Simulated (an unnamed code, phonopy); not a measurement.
# BeSe (F-43m): phonons against volume, part 2 of 2

Aim: how the vibrations of BeSe shift with volume, and the expansion that follows.

What experiment has found for this phase:
- bulk modulus 92 GPa near room temperature (given in “High-Throughput Prediction of Finite-Temperature Properties using the Quasi-Harmonic Approximation”, 2016, arXiv:1603.06924)

unnamed code; DFT PBE, scalar-relativistic, plane waves, PAW.

So far. Step 12 (A cell at another volume, V/V0 0.97): The run ends at a pressure of 2.44 GPa. Step 13 (Phonons, V/V0 0.97): No mode is imaginary beyond numerical noise at the solved wavevectors. The highest zone-centre mode (no LO–TO term) moved by +4.4 % for a volume change of -3.0 %.

The database entry behind the starting cell differs from later determinations by our own check (about 1.3 % short), so it need not match the best structure at ambient conditions.

## 14. Single point at a scaled cell, V/V0 1.05

The cell differs from the one that the last finished run ended in (a 3.624 → 3.721 Å, b 3.624 → 3.721 Å, c 3.624 → 3.721 Å).

The input, input.yaml:

```yaml
crystal:
  lattice:
    - [0.0, 2.6312820446, 2.6312820446]
    - [2.6312820446, 0.0, 2.6312820446]
    - [2.6312820446, 2.6312820446, 0.0]
  atoms:
    - { symbol: Be, position: [0.0, 0.0, 0.0] }
    - { symbol: Se, position: [0.25, 0.25, 0.25] }
kpoints:
  mp_grid: { grid: [8, 8, 8] }
hamiltonian:
  xc: pbe
scf:
  occupations: { method: fixed }
output:
  forces: true
  stress: true
  eigenvalues: true
```

On the command line:

```bash
dft run input.yaml --threads 2 --pin off --max-ram 5120MiB --backend cpu --events-out ev --progress --plain --runs-dir out
```

It took 1.1 s on 2 threads of Arm Neoverse V2, shared host; peak memory 0.28 GiB.

The run ends at a pressure of -3.33 GPa.

## 15. Lattice dynamics at this volume, V/V0 1.05

input.yaml, the sections that differ from step 14:

```yaml
output:
  eigenvalues: true
phonons:
  method: dfpt
  dielectric: true
  rigid_motions: translations
  qmesh: [4, 4, 4]
  temperatures: { t_max: 1000, t_step: 50 }
  qpath:
    path:
      - [[0.0, 0.0, 0.0], [-0.5, -0.5, 0.0], [-0.375, -0.375, 0.25]]
      - [[-0.375, 0.0, 0.375], [0.0, 0.0, 0.0], [0.0, 0.0, 0.5], [-0.5, -0.25, 0.25], [-0.5, -0.5, 0.0]]
    npoints: 10
# crystal, kpoints, hamiltonian, scf: as in step 14
```

It took 2.2 min on 2 threads; peak memory 0.83 GiB.

No mode is imaginary beyond numerical noise at the solved wavevectors. The highest zone-centre mode (no LO–TO term) moved by -6.8 % for a volume change of +5.0 %.

## 16. How the modes move with volume

This step: DFT PBE, scalar-relativistic, plane waves, PAW (phonopy 4.10.0).

Numbers from this step:

* share of modes with a negative Grüneisen parameter: 0.05

Mean Grüneisen, by row:

```
T (K)  heat-capacity-weighted mean  root mean square
   50                        0.353             0.504
  100                        0.511             0.698
  200                        0.791             0.998
  300                        0.894             1.087
  500                        0.953             1.135
  800                        0.974             1.151
```

The mean mode Grueneisen parameter by wavenumber:

| wavenumber (cm⁻¹) | mean mode Grueneisen parameter |
| --- | --- |
| 10 | - |
| 30 | 0.364 |
| 70 | 0.392 |
| 90 | 0.273 |
| 129 | 0.232 |
| 149 | 0.339 |
| 169 | 0.6 |
| 209 | 0.993 |
| 229 | - |
| 249 | - |
| 288 | - |
| 308 | - |
| 348 | - |
| 368 | - |
| 388 | - |
| 428 | - |
| 447 | 1.82 |
| 467 | 1.65 |
| 507 | - |
| 527 | 1.12 |
| 567 | 1.03 |
| 587 | 0.997 |

Volume series, by row:

| V/V0 | V (Å³/atom) | pressure (GPa) | E - E0 (meV/atom) | gap (eV) | zero-point energy (meV/atom) | lowest on the path (cm⁻¹) | highest at Gamma without the LO-TO term (cm⁻¹) |
| --- | --- | --- | --- | --- | --- | --- | --- |
| 0.97 | 16.83 | 2.437 | 3.872 | 2.609 | 61.72 | 0 | 513 |
| 0.985 | 17.09 | 1.178 | 0.95 | 2.643 | 60.57 | 0 | 502.2 |
| 1 | 17.35 | 0.007 | 0 | 2.674 | 59.44 | 0 | 491.6 |
| 1.015 | 17.61 | -1.08 | 0.882 | 2.705 | 58.33 | 0 | 481.4 |
| 1.03 | 17.87 | -2.09 | 3.466 | 2.734 | 57.25 | 0 | 471.3 |
| 1.05 | 18.22 | -3.327 | 9.356 | 2.77 | 55.84 | 0 | 458.3 |

Optical frequency at Gamma without the LO-TO term, mode 4 against V/V0:

| V/V0 | optical frequency at Gamma without the LO-TO term, mode 4 (cm⁻¹) |
| --- | --- |
| 0.9700 | 513 |
| 0.9850 | 502 |
| 1.0000 | 492 |
| 1.0150 | 481 |
| 1.0300 | 471 |
| 1.0500 | 458 |

Grüneisen at points, by row:

```csv
point,branch,frequency (cm⁻¹),mode Grüneisen parameter
Γ,4,491.7,1.41
Γ,6,560,0.98
X,1,140.8,-0.15
X,3,216.7,1.1
X,4,441.8,1.89
X,6,596.6,0.98
U,1,135.1,-0.05
U,2,176.8,0.34
U,3,200.8,1.07
U,4,449.3,1.85
U,5,450.7,1.8
U,6,550.3,1.09
K,1,135.1,-0.05
K,2,176.8,0.34
K,3,200.8,1.07
K,4,449.3,1.85
K,5,450.7,1.8
K,6,550.3,1.09
L,1,100.6,-0.23
L,3,216.3,1.02
L,4,476.4,1.59
L,6,552.4,1.12
W,1,162.5,0.3
W,2,173.7,0.27
W,3,192.2,1.11
W,4,443,1.88
W,5,477.8,1.72
W,6,519.2,1.12
```

## 17. Quasi-harmonic fit by phonopy

This step gave:

| Quantity | Value |
| --- | --- |
| volume expansion coefficient at 300 K | 24.1 1e-6/K |
| isothermal bulk modulus at 300 K | 71.87 GPa |
| C_P at 300 K | 20.20 J/mol-atom/K |
| Grüneisen parameter at 300 K | 0.914 |

The energy (each curve on its own zero) by volume; values in meV/atom:

```csv
volume (Å³/atom),static,F at 0 K,F at 300 K,F at 900 K
16.830,3.87,6.74,7.77,13.0
17.090,0.95,2.66,3.31,6.53
17.351,0,0.58,0.83,2.01
17.611,0.88,0.36,0.19,-0.69
17.871,3.47,1.86,1.27,-1.7
18.218,9.36,6.34,5.16,-0.64
```

Phonopy-qha, vinet fit of F(V) at each temperature; no electronic free energy. Qha vinet, by row:

```csv
T (K),fitted volume (Å³/atom),alpha_V (1e-6/K),B_T (GPa),C_P (J/mol-atom/K),Grueneisen
100,17.52,6.44,73.35,9.282,0.5355
150,17.52,11.98,73.1,13.23,0.6989
200,17.54,17.16,72.74,16.34,0.8091
250,17.55,21.17,72.32,18.6,0.8742
300,17.57,24.1,71.87,20.2,0.9137
350,17.6,26.26,71.39,21.34,0.9392
400,17.62,27.9,70.9,22.18,0.9568
450,17.65,29.18,70.4,22.8,0.9697
500,17.67,30.21,69.89,23.29,0.9796
550,17.7,31.08,69.38,23.67,0.9875
600,17.73,31.82,68.85,23.98,0.9942
650,17.76,32.48,68.33,24.23,0.9999
700,17.78,33.07,67.8,24.45,1.005
750,17.81,33.62,67.26,24.64,1.01
800,17.84,34.13,66.72,24.81,1.014
850,17.88,34.62,66.18,24.96,1.018
```

Table of volume expansion coefficient, phonopy-qha, Vinet by temperature:

temperature (K), volume expansion coefficient, phonopy-qha, Vinet (1e-6/K) and a bar from the least value:
```
       75        4.0 
      100        6.4 ##
      125        9.1 #####
      150       12.0 ########
      175       14.7 ##########
      200       17.2 #############
      225       19.3 ###############
      250       21.2 #################
      275       22.8 ##################
      300       24.1 ####################
      325       25.3 #####################
      350       26.3 ######################
      375       27.1 ######################
      400       27.9 #######################
      425       28.6 ########################
      450       29.2 ########################
      475       29.7 #########################
      500       30.2 #########################
      525       30.7 ##########################
      550       31.1 ##########################
      575       31.5 ###########################
      600       31.8 ###########################
      625       32.2 ###########################
      650       32.5 ############################
      675       32.8 ############################
      700       33.1 ############################
      725       33.4 #############################
      750       33.6 #############################
      775       33.9 #############################
      800       34.1 #############################
      825       34.4 ##############################
      850       34.6 ##############################
      875       34.9 ##############################
```

The fit gives a volume expansion of 24.1 × 10⁻⁶/K at 300 K.

## 18. Summary of results

* volume expansion coefficient at 300 K: 24.1 1e-6/K
* isothermal bulk modulus at 300 K: 71.87 GPa
* C_P at 300 K: 20.20 J/mol-atom/K
* Grüneisen parameter at 300 K: 0.914
* mean mode Grüneisen parameter at 300 K: 0.894

**Reading.** Near room temperature BeSe expands by 24.1 × 10⁻⁶/K in volume by PBE, with C_P = 20.2 J/(mol K) per mole of atoms and B_T = 71.9 GPa. C_P at room temperature is 81 % of the classical 3R an atom, so the stiffest modes are still partly frozen out. A measured bulk modulus near room temperature is 92 GPa (arXiv:1603.06924); the calculated 71.9 GPa differs by -22 %. The table does not say whether its value is isothermal or adiabatic. The heat-capacity-weighted Grüneisen parameter goes from 0.353 at 50 K to 0.974 at 800 K; 5 % of the modes stiffen on expansion. Weighting γ by the density of states and each mode's heat capacity at 300 K, modes below 200 cm⁻¹ give about 26 % of the sum of γC that drives the expansion, those up to 400 cm⁻¹ 7 % and the rest 67 %. Among the labelled points γ is largest for branch 4 at X (442 cm⁻¹, 1.9) and most negative for branch 1 at L (101 cm⁻¹, -0.23). The log warns that the k-mesh is coarse for the response calculation and asks for a check on a denser one. The interpolation has no quadrupole term, so branches near the zone centre are less sure, since this crystal has sites that are not centres of inversion.

[Logs are printed without paths, hosts, clocks, repeated set-up lines and the standing remarks that a program may print on its own settings, such as how far it seeks lower states.]

[Hosts, paths, dates, database ids (printed as entryN), source tags and the programs' standing remarks are cut or masked in the printed files.]

[A step with changed settings may run another functional than the one named; its input shows which.]

[Of the runs on displaced cells, only some may be shown.]
